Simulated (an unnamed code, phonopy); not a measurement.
# Grüneisen parameters and expansion of Be2C (Fm-3m), part 2 of 2

Wanted: mode Grüneisen parameters of Be2C and a free-energy fit over volumes.

What experiment has found for this phase:
- heat capacity C_P per formula unit 43.3 J/mol/K near room temperature (given in “High-Throughput Prediction of Finite-Temperature Properties using the Quasi-Harmonic Approximation”, 2016, arXiv:1603.06924)

unnamed code; DFT PBE, scalar-relativistic, plane waves, PAW.

So far. Step 12 (A cell at another volume, V/V0 0.97): The run ends at a pressure of 6.48 GPa. Step 13 (Phonons, V/V0 0.97): No mode is imaginary beyond numerical noise at the solved wavevectors. The highest zone-centre mode (no LO–TO term) moved by +3.7 % for a volume change of -3.0 %.

The database entry behind the starting cell differs from later determinations by our own check (0.1 to 0.3 % short, probably kX units), so it need not match the best structure at ambient conditions.

## (14) Single point at a scaled cell, V/V0 1.05

The cell differs from the one that the last finished run ended in (a 3.030 → 3.111 Å, b 3.030 → 3.111 Å, c 3.030 → 3.111 Å).

input.yaml reads:

```yaml
crystal:
  lattice:
    - [0.0, 2.1997257721, 2.1997257721]
    - [2.1997257721, 0.0, 2.1997257721]
    - [2.1997257721, 2.1997257721, 0.0]
  atoms:
    - { symbol: Be, position: [0.25, 0.25, 0.25] }
    - { symbol: Be, position: [0.75, 0.75, 0.75] }
    - { symbol: C, position: [0.0, 0.0, 0.0] }
kpoints:
  mp_grid: { grid: [12, 12, 12] }
hamiltonian:
  xc: pbe
scf:
  occupations: { method: fixed }
output:
  forces: true
  stress: true
  eigenvalues: true
  write_density: true
  write_potential: true
  elf: true
  volumetric_format: npy
```

Started as:

```
dft run input.yaml --threads 4 --pin off --max-ram 8192MiB --backend cpu --events-out ev --progress --plain --runs-dir out
```

Wall time 0.5 s (4 threads of Arm Neoverse V1, shared host); peak memory 0.28 GiB.

The run ends at a pressure of -9.04 GPa.

## (15) Lattice dynamics at this volume, V/V0 1.05

input.yaml, the sections that differ from step 14:

```yaml
output:
  eigenvalues: true
phonons:
  method: dfpt
  dielectric: true
  rigid_motions: translations
  qmesh: [4, 4, 4]
  temperatures: { t_max: 1000, t_step: 50 }
  qpath:
    path:
      - [[0.0, 0.0, 0.0], [0.5, 0.0, 0.5], [0.625, 0.25, 0.625]]
      - [[0.375, 0.375, 0.75], [0.0, 0.0, 0.0], [0.5, 0.5, 0.5], [0.5, 0.25, 0.75], [0.5, 0.0, 0.5]]
    npoints: 10
# crystal, kpoints, hamiltonian, scf: as in step 14
```

Wall time 62 s (4 threads); peak memory 1.1 GiB; 3.9 min of CPU time.

LO-TO term included. Phonon branches along the path, in cm⁻¹:

```
    point  branch 1  branch 2  branch 3  branch 4  branch 5  branch 6  branch 7  branch 8  branch 9
        Γ         0         0         0       578       578       656       656       656       880
  halfway       267       267       511       537       591       591       656       656       905
        X       362       362       381       577       577       669       669       730       919
  halfway       367       375       398       570       607       666       666       726       896
        U       368       408       446       551       636       655       688       710       842
jump to K       368       408       446       551       636       655       688       710       842
  halfway       291       379       461       551       606       608       620       679       854
        Γ         0         0         0       578       578       656       656       656       880
  halfway       285       285       399       591       591       613       613       664       867
        L       407       407       564       564       574       602       602       754       765
  halfway       400       417       509       564       594       597       682       743       787
        W       346       403       539       539       605       678       678       759       786
  halfway       352       395       422       593       605       639       691       720       873
        X       362       362       381       577       577       669       669       730       919
```

No mode is imaginary beyond numerical noise at the solved wavevectors. The highest zone-centre mode (no LO–TO term) moved by -5.7 % for a volume change of +5.0 %.

## (16) How the modes move with volume

This step: DFT PBE, scalar-relativistic, plane waves, PAW (phonopy 4.10.0).

This step gave:

| Property | Result |
| --- | --- |
| share of modes with a negative Grüneisen parameter | 0 |

Mean Grüneisen, by row:

```
T (K)  heat-capacity-weighted mean  root mean square
   50                        1.181             1.224
  100                        1.305             1.349
  200                        1.323             1.358
  300                        1.312             1.346
  500                        1.301             1.333
  800                        1.295             1.328
```

Mean mode Grueneisen parameter against wavenumber:

```
wavenumber (cm⁻¹)  mean mode Grueneisen parameter
               16                               -
               48                               -
               80                            1.07
              112                            1.14
              144                            1.27
              176                            1.04
              208                            1.27
              240                            1.16
              272                            1.19
              305                            1.22
              337                            1.23
              369                            1.35
              401                            1.54
              433                            1.33
              465                            1.29
              497                            1.39
              529                            1.31
              561                            1.26
              593                            1.18
              625                            1.29
              657                            1.48
              689                            1.43
              721                            1.28
              753                             1.1
              786                            1.02
              818                           0.984
              850                            1.01
              882                           0.987
              914                           0.993
              946                           0.929
```

Volume series, by row:

```csv
V/V0,V (Å³/atom),pressure (GPa),E - E0 (meV/atom),gap (eV),zero-point energy (meV/atom),lowest on the path (cm⁻¹),highest at Gamma without the LO-TO term (cm⁻¹)
0.97,6.555,6.478,4.004,1.184,118.4,0,721.4
0.985,6.657,3.126,0.999,1.177,116.1,0,708.3
1,6.758,-0.004,0,1.171,113.9,0,695.7
1.015,6.859,-2.93,0.941,1.164,111.8,0,683.4
1.03,6.961,-5.67,3.696,1.157,109.7,0,671.4
1.05,7.096,-9.043,9.912,1.148,106.9,0,655.8
```

Optical frequency at Gamma without the LO-TO term against V/V0:

| V/V0 | mode 4 (cm⁻¹) | mode 7 (cm⁻¹) |
| --- | --- | --- |
| 0.9700 | 670 | 721 |
| 0.9850 | 652 | 708 |
| 1.0000 | 634 | 696 |
| 1.0150 | 617 | 683 |
| 1.0300 | 600 | 671 |
| 1.0500 | 578 | 656 |

Grüneisen at points, by row:

```
point  branch  frequency (cm⁻¹)  mode Grüneisen parameter
    Γ       4             634.3                      1.84
    Γ       6             695.7                       1.2
    Γ       9             927.5                      1.06
    X       1             398.6                      1.87
    X       3             416.1                      1.73
    X       4             604.5                      0.85
    X       6             722.7                      1.61
    X       8             771.5                       1.1
    X       9             956.1                      0.81
    U       1             402.9                      1.77
    U       2             444.1                      1.69
    U       3             482.9                      1.57
    U       4             574.4                      0.78
    U       5             692.5                      1.65
    U       6               711                      1.67
    U       7               713                      0.75
    U       8             750.5                      1.13
    U       9             880.9                      0.93
    K       1             402.9                      1.77
    K       2             444.1                      1.69
    K       3             482.9                      1.57
    K       4             574.4                      0.78
    K       5             692.5                      1.65
    K       6               711                      1.67
    K       7               713                      0.75
    K       8             750.5                      1.13
    K       9             880.9                      0.93
    L       1               419                      0.59
    L       3             600.9                      1.29
    L       5             621.7                      1.57
    L       6               662                      1.86
    L       8             789.7                      0.94
    L       9               797                      0.84
    W       1             381.5                      1.94
    W       2             438.1                      1.66
    W       3             575.1                      1.25
    W       5             647.4                      1.25
    W       6             719.9                      1.26
    W       8             800.3                      1.15
    W       9             823.4                      0.96
```

## (17) Quasi-harmonic fit by phonopy

This step gave:

```yaml
volume_expansion_coefficient_at_300_k: 22.56 1e-6/K
isothermal_bulk_modulus_at_300_k: 191.4 GPa
c_p_at_300_k: 13.40 J/mol-atom/K
grueneisen_parameter_at_300_k: 1.348
```

The energy (each curve on its own zero) by volume; values in meV/atom:

```csv
volume (Å³/atom),static,F at 0 K,F at 300 K,F at 1300 K
6.555,4,9.58,10.3,21.3
6.657,1,4.33,4.79,11.5
6.758,0,1.13,1.31,3.77
6.859,0.94,-0.08,-0.19,-2.05
6.961,3.7,0.56,0.14,-6.08
7.096,9.91,4.03,3.18,-8.93
```

Phonopy-qha, vinet fit of F(V) at each temperature; no electronic free energy. Qha vinet, by row:

```csv
T (K),fitted volume (Å³/atom),alpha_V (1e-6/K),B_T (GPa),C_P (J/mol-atom/K),Grueneisen
100,6.875,2.01,194.5,1.122,1.456
150,6.876,6.56,194.2,3.809,1.382
200,6.88,12.36,193.5,7.278,1.362
250,6.885,17.89,192.5,10.6,1.353
300,6.892,22.56,191.4,13.4,1.348
350,6.9,26.34,190.2,15.65,1.346
400,6.91,29.37,188.8,17.43,1.344
450,6.92,31.81,187.4,18.84,1.344
500,6.932,33.82,186,19.97,1.345
550,6.944,35.5,184.5,20.89,1.346
600,6.957,36.93,183,21.64,1.348
650,6.97,38.18,181.5,22.27,1.35
700,6.983,39.28,179.9,22.81,1.352
750,6.997,40.28,178.4,23.27,1.355
800,7.011,41.2,176.8,23.67,1.358
```

Volume expansion coefficient, phonopy-qha, Vinet against temperature:

```
temperature (K)  volume expansion coefficient, phonopy-qha, Vinet (1e-6/K)
             75                                                       0.75
            100                                                       2.01
            125                                                          4
            150                                                       6.56
            175                                                       9.42
            200                                                       12.4
            225                                                       15.2
            250                                                       17.9
            275                                                       20.3
            300                                                       22.6
            325                                                       24.6
            350                                                       26.3
            375                                                       27.9
            400                                                       29.4
            425                                                       30.6
            450                                                       31.8
            475                                                       32.9
            500                                                       33.8
            525                                                       34.7
            550                                                       35.5
            575                                                       36.2
            600                                                       36.9
            625                                                       37.6
            650                                                       38.2
            675                                                       38.7
            700                                                       39.3
            725                                                       39.8
            750                                                       40.3
            775                                                       40.8
            800                                                       41.2
            825                                                       41.6
```

The fit gives a volume expansion of 22.6 × 10⁻⁶/K at 300 K.

## (18) Results

- volume expansion coefficient at 300 K: 22.56 1e-6/K
- isothermal bulk modulus at 300 K: 191.4 GPa
- C_P at 300 K: 13.40 J/mol-atom/K
- Grüneisen parameter at 300 K: 1.348
- mean mode Grüneisen parameter at 300 K: 1.31

**Reading.** Near room temperature Be2C expands by 22.6 × 10⁻⁶/K in volume by PBE, with C_P = 13.4 J/(mol K) per mole of atoms and B_T = 191 GPa. The table stops at 825 K because beyond it the fitted volume comes within 1 % of the largest computed cell, where the fit loses its support. C_P at room temperature is 54 % of the classical 3R an atom, so the stiffest modes are still partly frozen out. A measured heat capacity per formula unit near room temperature is 43.3 J/mol/K (arXiv:1603.06924); the calculated 40.2 J/mol/K differs by -7 %. The heat-capacity-weighted Grüneisen parameter goes from 1.18 at 50 K to 1.29 at 800 K. Weighting γ by the density of states and each mode's heat capacity at 300 K, modes below 320 cm⁻¹ give about 5 % of the sum of γC that drives the expansion, those up to 640 cm⁻¹ 58 % and the rest 36 %. Among the labelled points γ is largest for branch 1 at W (382 cm⁻¹, 1.9) and smallest for branch 1 at L (419 cm⁻¹, 0.59). The interpolation has no quadrupole term, so branches near the zone centre are less sure, since this crystal has sites that are not centres of inversion.

[Logs are printed without paths, hosts, clocks, repeated set-up lines and the standing remarks that a program may print on its own settings, such as how far it seeks lower states.]

[Hosts, paths, dates, database ids (printed as entryN), source tags and the programs' standing remarks are cut or masked in the printed files.]

[A step with changed settings may run another functional than the one named; its input shows which.]

[Of the runs on displaced cells, only some may be shown.]
